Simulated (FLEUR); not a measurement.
# How all numerical settings together moves the magnetism of Fe2B, part 2 of 3

Aim: see how far the moments and order energies of Fe2B move with all numerical settings together, and what each rung costs.

FLEUR MaX-R8.1; PBE; all-electron FLAPW, Dirac cores, scalar-relativistic bands.

So far, largest spin moment in the muffin-tin sphere (μB): step 2 (rung 1 (Kmax 2.6 1/bohr, mesh 4×4×4), start ferro ++++) 1.90; step 3 (rung 1 (Kmax 2.6 1/bohr, mesh 4×4×4), start antiferro ++--) 1.15.

The database entry behind the starting cell differs from later determinations by our own check (0.1 to 0.3 % short, probably kX units), so it need not match the best structure at ambient conditions.

### Step 4. Rung 2 (Kmax 3.2 1/bohr, mesh 6×6×6), start ferro ++++

The k list default-1 (kpts.xml, not shown) is a Γ-centred 6×6×6 mesh.

File inp.xml:

```
<?xml version="1.0" encoding="UTF-8" standalone="no"?>
<fleurInput fleurInputVersion="0.39">
   <comment>
      Fe2B
   </comment>
   <calculationSetup>
      <cutoffs Kmax="3.2" Gmax="9.6" GmaxXC="9.6" numbands="0"/>
      <scfLoop itmax="90" minDistance="0.00002" maxIterBroyd="15" imix="Anderson" alpha="0.05" precondParam="0.0" spinf="2.0" sdNocoIR="T"/>
      <coreElectrons ctail="T" frcor="F" kcrel="0" coretail_lmax="0"/>
      <xcFunctional name="pbe" relativisticCorrections="F"/>
      <magnetism jspins="2"/>
      <soc l_soc="F" theta="0.0" phi="0.0" spav="F"/>
      <expertModes spex="0" secvar="F"/>
      <geometryOptimization l_f="F" forcealpha="1.0" forcemix="BFGS" epsdisp="0.00001" epsforce="0.00001"/>
      <ldaU l_linMix="F" mixParam="0.05" spinf="1.0"/>
   </calculationSetup>
   <cell>
      <bzIntegration valenceElectrons="70.0" mode="hist" fermiSmearingEnergy="0.00293995">
         <kPointListSelection listName="default-1"/>
         <xi:include xmlns:xi="http://www.w3.org/2001/XInclude" href="kpts.xml"> </xi:include>
      </bzIntegration>
      <xi:include xmlns:xi="http://www.w3.org/2001/XInclude" href="sym.xml"> </xi:include>
      <bulkLattice scale="1.0">
         <bravaisMatrix>
            <row-1>   -4.8178567546676998     4.8178567546676998     4.0062193841519997</row-1>
            <row-2>    4.8178567546676998    -4.8178567546676998     4.0062193841519997</row-2>
            <row-3>    4.8178567546676998     4.8178567546676998    -4.0062193841519997</row-3>
         </bravaisMatrix>
      </bulkLattice>
   </cell>
   <atomSpecies>
      <species name="Iron (Fe) 2.801" element="Fe" atomicNumber="26">
         <mtSphere radius="2.05" gridPoints="677" logIncrement="0.018"/>
         <atomicCutoffs lmax="6" lnonsphr="6"/>
         <electronConfig flipSpins="F">
            <coreConfig>(1s1/2) (2s1/2) (2p1/2) (2p3/2)</coreConfig>
            <valenceConfig>(3s1/2) (3p1/2) (3p3/2) (4s1/2) (3d3/2) (3d5/2)</valenceConfig>
            <stateOccupation state="(3d3/2)" spinUp="1.4005" spinDown="0.9995"/>
            <stateOccupation state="(3d5/2)" spinUp="3.0" spinDown="0.6"/>
         </electronConfig>
         <energyParameters s="4" p="4" d="3" f="4"/>
         <lo type="SCLO" l="0" n="3" eDeriv="0"/>
         <lo type="SCLO" l="1" n="3" eDeriv="0"/>
      </species>
      <species name="Boron (B)" element="B" atomicNumber="5">
         <mtSphere radius="1.95" gridPoints="645" logIncrement="0.016"/>
         <atomicCutoffs lmax="6" lnonsphr="6"/>
         <electronConfig flipSpins="F">
            <coreConfig>(1s1/2)</coreConfig>
            <valenceConfig>(2s1/2) (2p1/2) (2p3/2)</valenceConfig>
            <stateOccupation state="(2p1/2)" spinUp="0.166667" spinDown="0.166667"/>
            <stateOccupation state="(2p3/2)" spinUp="0.333333" spinDown="0.333333"/>
         </electronConfig>
         <energyParameters s="2" p="2" d="3" f="4"/>
      </species>
   </atomSpecies>
   <atomGroups>
      <atomGroup species="Iron (Fe) 2.801">
         <relPos label="                   1">.1670000000 -.3330000000 -.1660000000</relPos>
         <relPos label="                   2">.3330000000 .1670000000 1.000/2.000</relPos>
         <relPos label="                   3">-.1670000000 .3330000000 .1660000000</relPos>
         <relPos label="                   4">-.3330000000 -.1670000000 1.000/2.000</relPos>
         <force calculate="T" relaxXYZ="TTT"/>
      </atomGroup>
      <atomGroup species="Boron (B)">
         <relPos label="                   5">-1.000/4.000 -1.000/4.000 .0000000000</relPos>
         <relPos label="                   6">1.000/4.000 1.000/4.000 .0000000000</relPos>
         <force calculate="T" relaxXYZ="TTT"/>
      </atomGroup>
   </atomGroups>
   <output dos="F" band="F" slice="F">
      <bandDOS minEnergy="-.5*Htr" maxEnergy="0.5*Htr" sigma="0.015" storeEVData="T"/>
      <plotting iplot="0" polar="F">
         <plot TwoD="T" vec1="  1.0  0.0  0.0" vec2="  0.0  1.0  0.0" vec3="  0.0  0.0  1.0" zero="  0.0  0.0  0.0" file="plot"/>
      </plotting>
      <moessbauerParams electricFieldGradient="F" isomerShift="F" coreHyperfine="F" valenceHyperfine="F"/>
   </output>
</fleurInput>
```

File crystal.txt:

```
Fe2B
&input film=F cartesian=F /
-2.54950000000  2.54950000000  2.12000000000
2.54950000000  -2.54950000000  2.12000000000
2.54950000000  2.54950000000  -2.12000000000
1.8897261246
1.0 1.0 1.0

6
26 0.16700000000  0.66700000000  0.83400000000 : 2.801
26 0.33300000000  0.16700000000  0.50000000000 : 2.801
26 0.83300000000  0.33300000000  0.16600000000 : 2.801
26 0.66700000000  0.83300000000  0.50000000000 : 2.801
5 0.75000000000  0.75000000000  0.00000000000
5 0.25000000000  0.25000000000  0.00000000000

&kpt div1=6 div2=6 div3=6 gamma=T /
```

On the command line:

```sh
> OMP_NUM_THREADS=1 inpgen -f crystal.txt > inpgen.log  # inp.xml is then edited as shown
> OMP_NUM_THREADS=1 mpirun -n 4 fleur_MPI > fleur.log
```

The program printed:

```text
[banner, memory and clock lines left out]
Welcome to FLEUR        (www.flapw.de)
      MaX-Release 8.1          (www.max-centre.eu)

 ========== k-point set info ==========
 Selected k-point list: default-1
 k-point list type: mesh
 0 x 0 x 0
 Number of k points: 32

 [... set-up left out ...]
 Iteration:     1   Distance:      26.43982395 me/bohr^3
Nuclear radius smaller than smallest radial mesh point for atom type 2 -- skipping its core isomer shift
 Iteration:     2   Distance:      20.65522497 me/bohr^3
[...]
<sumOfEigenvalues value="    -2962.2885494911">
               <coreElectrons value="-2912.9292101599"/>
               <valenceElectrons value="-49.3593393312"/>
            </sumOfEigenvalues>
         [... left out ...]
            <freeEnergy value="-5140.7372434093"/>
            <extrapolationTo0K value="-5140.7353837922"/>
         </totalEnergy>
         <densityConvergence units="me/bohr^3">
            <chargeDensity spin="1" distance="0.0000032966"/>
            <chargeDensity spin="2" distance="0.0000031490"/>
            <overallChargeDensity distance="0.0000033950"/>
            <spinDensity distance="0.0000054809"/>
         </densityConvergence>
      </iteration>
```

Run time: 25 s. Hardware: 4 MPI ranks of Intel Xeon Platinum 8259CL at 2.50GHz (Skylake/Cascade Lake), shared host; peak memory 0.23 GiB.

Read from the output:

* free energy: -139886.5867 eV
* program's band gap on this mesh (in a metal only a level spacing): 0.01349 eV
* magnetization: 7.170 μB
* final state: ferromagnetic, with opposed induced moments
* largest moment: 1.859 μB

The largest moment moves by -0.04 μB from rung 1, at 2.1 times its CPU time.

### Step 5. Rung 2 (Kmax 3.2 1/bohr, mesh 6×6×6), start antiferro ++--

Edit inp.xml of step 4 so:

```diff
@@ -44,2 +44,15 @@
       </species>
+      <species name="Iron (Fe) -2.801" element="Fe" atomicNumber="26">
+         <mtSphere radius="2.05" gridPoints="677" logIncrement="0.018"/>
+         <atomicCutoffs lmax="6" lnonsphr="6"/>
+         <electronConfig flipSpins="F">
+            <coreConfig>(1s1/2) (2s1/2) (2p1/2) (2p3/2)</coreConfig>
+            <valenceConfig>(3s1/2) (3p1/2) (3p3/2) (4s1/2) (3d3/2) (3d5/2)</valenceConfig>
+            <stateOccupation state="(3d3/2)" spinUp="0.9995" spinDown="1.4005"/>
+            <stateOccupation state="(3d5/2)" spinUp="0.6" spinDown="3.0"/>
+         </electronConfig>
+         <energyParameters s="4" p="4" d="3" f="4"/>
+         <lo type="SCLO" l="0" n="3" eDeriv="0"/>
+         <lo type="SCLO" l="1" n="3" eDeriv="0"/>
+      </species>
       <species name="Boron (B)" element="B" atomicNumber="5">
@@ -60,2 +73,5 @@
          <relPos label="                   2">.3330000000 .1670000000 1.000/2.000</relPos>
+         <force calculate="T" relaxXYZ="TTT"/>
+      </atomGroup>
+      <atomGroup species="Iron (Fe) -2.801">
          <relPos label="                   3">-.1670000000 .3330000000 .1660000000</relPos>
```

Edit crystal.txt of step 4 so:

```diff
@@ -11,4 +11,4 @@
 26 0.33300000000  0.16700000000  0.50000000000 : 2.801
-26 0.83300000000  0.33300000000  0.16600000000 : 2.801
-26 0.66700000000  0.83300000000  0.50000000000 : 2.801
+26 0.83300000000  0.33300000000  0.16600000000 : -2.801
+26 0.66700000000  0.83300000000  0.50000000000 : -2.801
 5 0.75000000000  0.75000000000  0.00000000000
```

The program printed:

```text
[banner, memory and clock lines left out]
Welcome to FLEUR        (www.flapw.de)
      MaX-Release 8.1          (www.max-centre.eu)

 ========== k-point set info ==========
 Selected k-point list: default-1
 k-point list type: mesh
 0 x 0 x 0
 Number of k points: 48

 [... set-up left out ...]
 Iteration:     1   Distance:      28.55127621 me/bohr^3
Nuclear radius smaller than smallest radial mesh point for atom type 3 -- skipping its core isomer shift
 Iteration:     2   Distance:      22.40558109 me/bohr^3
[...]
<sumOfEigenvalues value="    -2962.6681671953">
               <coreElectrons value="-2913.2454217355"/>
               <valenceElectrons value="-49.4227454599"/>
            </sumOfEigenvalues>
         [... left out ...]
            <freeEnergy value="-5140.7130823869"/>
            <extrapolationTo0K value="-5140.7087425885"/>
         </totalEnergy>
         <densityConvergence units="me/bohr^3">
            <chargeDensity spin="1" distance="0.0078048210"/>
            <chargeDensity spin="2" distance="0.0078373554"/>
            <overallChargeDensity distance="0.0021340678"/>
            <spinDensity distance="0.0154959510"/>
         </densityConvergence>
      </iteration>
```

Run time: 2.6 min. Hardware: 4 MPI ranks; peak memory 0.32 GiB.

The run stopped without converging, so none of its numbers is a property of the system.

After 90 cycles the density distance stands at 0.015 me/bohr³, above the threshold of 2e-05.

### Step 6. Rung 3 (Kmax 4 1/bohr, mesh 8×8×8), start ferro ++++

The k list default-1 (kpts.xml, not shown) is a Γ-centred 8×8×8 mesh.

Edit inp.xml of step 5 so:

```diff
@@ -6,3 +6,3 @@
    <calculationSetup>
-      <cutoffs Kmax="3.2" Gmax="9.6" GmaxXC="9.6" numbands="0"/>
+      <cutoffs Kmax="4.0" Gmax="12.0" GmaxXC="12.0" numbands="0"/>
       <scfLoop itmax="90" minDistance="0.00002" maxIterBroyd="15" imix="Anderson" alpha="0.05" precondParam="0.0" spinf="2.0" sdNocoIR="T"/>
@@ -33,3 +33,3 @@
          <mtSphere radius="2.05" gridPoints="677" logIncrement="0.018"/>
-         <atomicCutoffs lmax="6" lnonsphr="6"/>
+         <atomicCutoffs lmax="8" lnonsphr="6"/>
          <electronConfig flipSpins="F">
@@ -44,18 +44,5 @@
       </species>
-      <species name="Iron (Fe) -2.801" element="Fe" atomicNumber="26">
-         <mtSphere radius="2.05" gridPoints="677" logIncrement="0.018"/>
-         <atomicCutoffs lmax="6" lnonsphr="6"/>
-         <electronConfig flipSpins="F">
-            <coreConfig>(1s1/2) (2s1/2) (2p1/2) (2p3/2)</coreConfig>
-            <valenceConfig>(3s1/2) (3p1/2) (3p3/2) (4s1/2) (3d3/2) (3d5/2)</valenceConfig>
-            <stateOccupation state="(3d3/2)" spinUp="0.9995" spinDown="1.4005"/>
-            <stateOccupation state="(3d5/2)" spinUp="0.6" spinDown="3.0"/>
-         </electronConfig>
-         <energyParameters s="4" p="4" d="3" f="4"/>
-         <lo type="SCLO" l="0" n="3" eDeriv="0"/>
-         <lo type="SCLO" l="1" n="3" eDeriv="0"/>
-      </species>
       <species name="Boron (B)" element="B" atomicNumber="5">
          <mtSphere radius="1.95" gridPoints="645" logIncrement="0.016"/>
-         <atomicCutoffs lmax="6" lnonsphr="6"/>
+         <atomicCutoffs lmax="8" lnonsphr="6"/>
          <electronConfig flipSpins="F">
@@ -73,5 +60,2 @@
          <relPos label="                   2">.3330000000 .1670000000 1.000/2.000</relPos>
-         <force calculate="T" relaxXYZ="TTT"/>
-      </atomGroup>
-      <atomGroup species="Iron (Fe) -2.801">
          <relPos label="                   3">-.1670000000 .3330000000 .1660000000</relPos>
```

File crystal.txt:

```
Fe2B
&input film=F cartesian=F /
-2.54950000000  2.54950000000  2.12000000000
2.54950000000  -2.54950000000  2.12000000000
2.54950000000  2.54950000000  -2.12000000000
1.8897261246
1.0 1.0 1.0

6
26 0.16700000000  0.66700000000  0.83400000000 : 2.801
26 0.33300000000  0.16700000000  0.50000000000 : 2.801
26 0.83300000000  0.33300000000  0.16600000000 : 2.801
26 0.66700000000  0.83300000000  0.50000000000 : 2.801
5 0.75000000000  0.75000000000  0.00000000000
5 0.25000000000  0.25000000000  0.00000000000

&kpt div1=8 div2=8 div3=8 gamma=T /
```

The program printed:

```text
[banner, memory and clock lines left out]
Welcome to FLEUR        (www.flapw.de)
      MaX-Release 8.1          (www.max-centre.eu)

 ========== k-point set info ==========
 Selected k-point list: default-1
 k-point list type: mesh
 0 x 0 x 0
 Number of k points: 60

 [... set-up left out ...]
 Iteration:     1   Distance:      19.26063103 me/bohr^3
Nuclear radius smaller than smallest radial mesh point for atom type 2 -- skipping its core isomer shift
 Iteration:     2   Distance:      15.12907603 me/bohr^3
[...]
<sumOfEigenvalues value="    -2957.3218649993">
               <coreElectrons value="-2910.5417290594"/>
               <valenceElectrons value="-46.7801359399"/>
            </sumOfEigenvalues>
         [... left out ...]
            <freeEnergy value="-5140.9765215343"/>
            <extrapolationTo0K value="-5140.9747716230"/>
         </totalEnergy>
         <densityConvergence units="me/bohr^3">
            <chargeDensity spin="1" distance="0.0000132950"/>
            <chargeDensity spin="2" distance="0.0000127317"/>
            <overallChargeDensity distance="0.0000172421"/>
            <spinDensity distance="0.0000195042"/>
         </densityConvergence>
      </iteration>
```

Elapsed: 83 s, on 4 MPI ranks; peak memory 0.29 GiB.

Numbers from this step:

* free energy: -139893.0978 eV
* program's band gap on this mesh (in a metal only a level spacing): 0.004925 eV
* magnetization: 7.507 μB
* final state: ferromagnetic, with opposed induced moments
* largest moment: 1.971 μB

The largest moment moves by +0.11 μB from rung 2, at 3.4 times its CPU time.

### Step 7. Rung 3 (Kmax 4 1/bohr, mesh 8×8×8), start antiferro ++--

Edit inp.xml of step 6 so:

```diff
@@ -44,2 +44,15 @@
       </species>
+      <species name="Iron (Fe) -2.801" element="Fe" atomicNumber="26">
+         <mtSphere radius="2.05" gridPoints="677" logIncrement="0.018"/>
+         <atomicCutoffs lmax="8" lnonsphr="6"/>
+         <electronConfig flipSpins="F">
+            <coreConfig>(1s1/2) (2s1/2) (2p1/2) (2p3/2)</coreConfig>
+            <valenceConfig>(3s1/2) (3p1/2) (3p3/2) (4s1/2) (3d3/2) (3d5/2)</valenceConfig>
+            <stateOccupation state="(3d3/2)" spinUp="0.9995" spinDown="1.4005"/>
+            <stateOccupation state="(3d5/2)" spinUp="0.6" spinDown="3.0"/>
+         </electronConfig>
+         <energyParameters s="4" p="4" d="3" f="4"/>
+         <lo type="SCLO" l="0" n="3" eDeriv="0"/>
+         <lo type="SCLO" l="1" n="3" eDeriv="0"/>
+      </species>
       <species name="Boron (B)" element="B" atomicNumber="5">
@@ -60,2 +73,5 @@
          <relPos label="                   2">.3330000000 .1670000000 1.000/2.000</relPos>
+         <force calculate="T" relaxXYZ="TTT"/>
+      </atomGroup>
+      <atomGroup species="Iron (Fe) -2.801">
          <relPos label="                   3">-.1670000000 .3330000000 .1660000000</relPos>
```

Edit crystal.txt of step 6 so:

```diff
@@ -11,4 +11,4 @@
 26 0.33300000000  0.16700000000  0.50000000000 : 2.801
-26 0.83300000000  0.33300000000  0.16600000000 : 2.801
-26 0.66700000000  0.83300000000  0.50000000000 : 2.801
+26 0.83300000000  0.33300000000  0.16600000000 : -2.801
+26 0.66700000000  0.83300000000  0.50000000000 : -2.801
 5 0.75000000000  0.75000000000  0.00000000000
```

The program printed:

```text
[banner, memory and clock lines left out]
Welcome to FLEUR        (www.flapw.de)
      MaX-Release 8.1          (www.max-centre.eu)

 ========== k-point set info ==========
 Selected k-point list: default-1
 k-point list type: mesh
 0 x 0 x 0
 Number of k points: 96

 [... set-up left out ...]
 Iteration:     1   Distance:      21.66989111 me/bohr^3
Nuclear radius smaller than smallest radial mesh point for atom type 3 -- skipping its core isomer shift
 Iteration:     2   Distance:      17.73138677 me/bohr^3
[...]
<sumOfEigenvalues value="    -2957.6857637730">
               <coreElectrons value="-2910.8309726189"/>
               <valenceElectrons value="-46.8547911541"/>
            </sumOfEigenvalues>
         [... left out ...]
            <freeEnergy value="-5140.9463541909"/>
            <extrapolationTo0K value="-5140.9422682517"/>
         </totalEnergy>
         <densityConvergence units="me/bohr^3">
            <chargeDensity spin="1" distance="0.0000069899"/>
            <chargeDensity spin="2" distance="0.0000068468"/>
            <overallChargeDensity distance="0.0000074227"/>
            <spinDensity distance="0.0000116781"/>
         </densityConvergence>
      </iteration>
```

The job ended after 8.1 min (4 MPI ranks; peak memory 0.45 GiB).

This step gave:

```yaml
free_energy: -139892.2769 eV
program_s_band_gap_on_this_mesh_in_a_metal_only_a_level_spacing: 3.36e-7 eV
magnetization: 0 μB
final_state: antiferromagnetic
largest_moment: 1.040 μB
```

This start lies +205.2 meV a seeded atom from the first, a change of -76.8 meV since rung 1; its largest moment is 1.04 μB.

(Continued in part 3 of 3.)

[Logs and program files are shortened in this print: banners, set-up blocks, solver, clock and traceback lines can be left out without a mark of their own.]

[Logs are printed without paths, hosts, clocks, repeated set-up lines and the standing remarks that a program may print on its own settings, such as how far it seeks lower states.]

[Hosts, paths, dates, database ids (printed as entryN), source tags and the programs' standing remarks are cut or masked in the printed files.]

[Where a cell is said to come from a database of computed structures, the database is the Materials Project.]
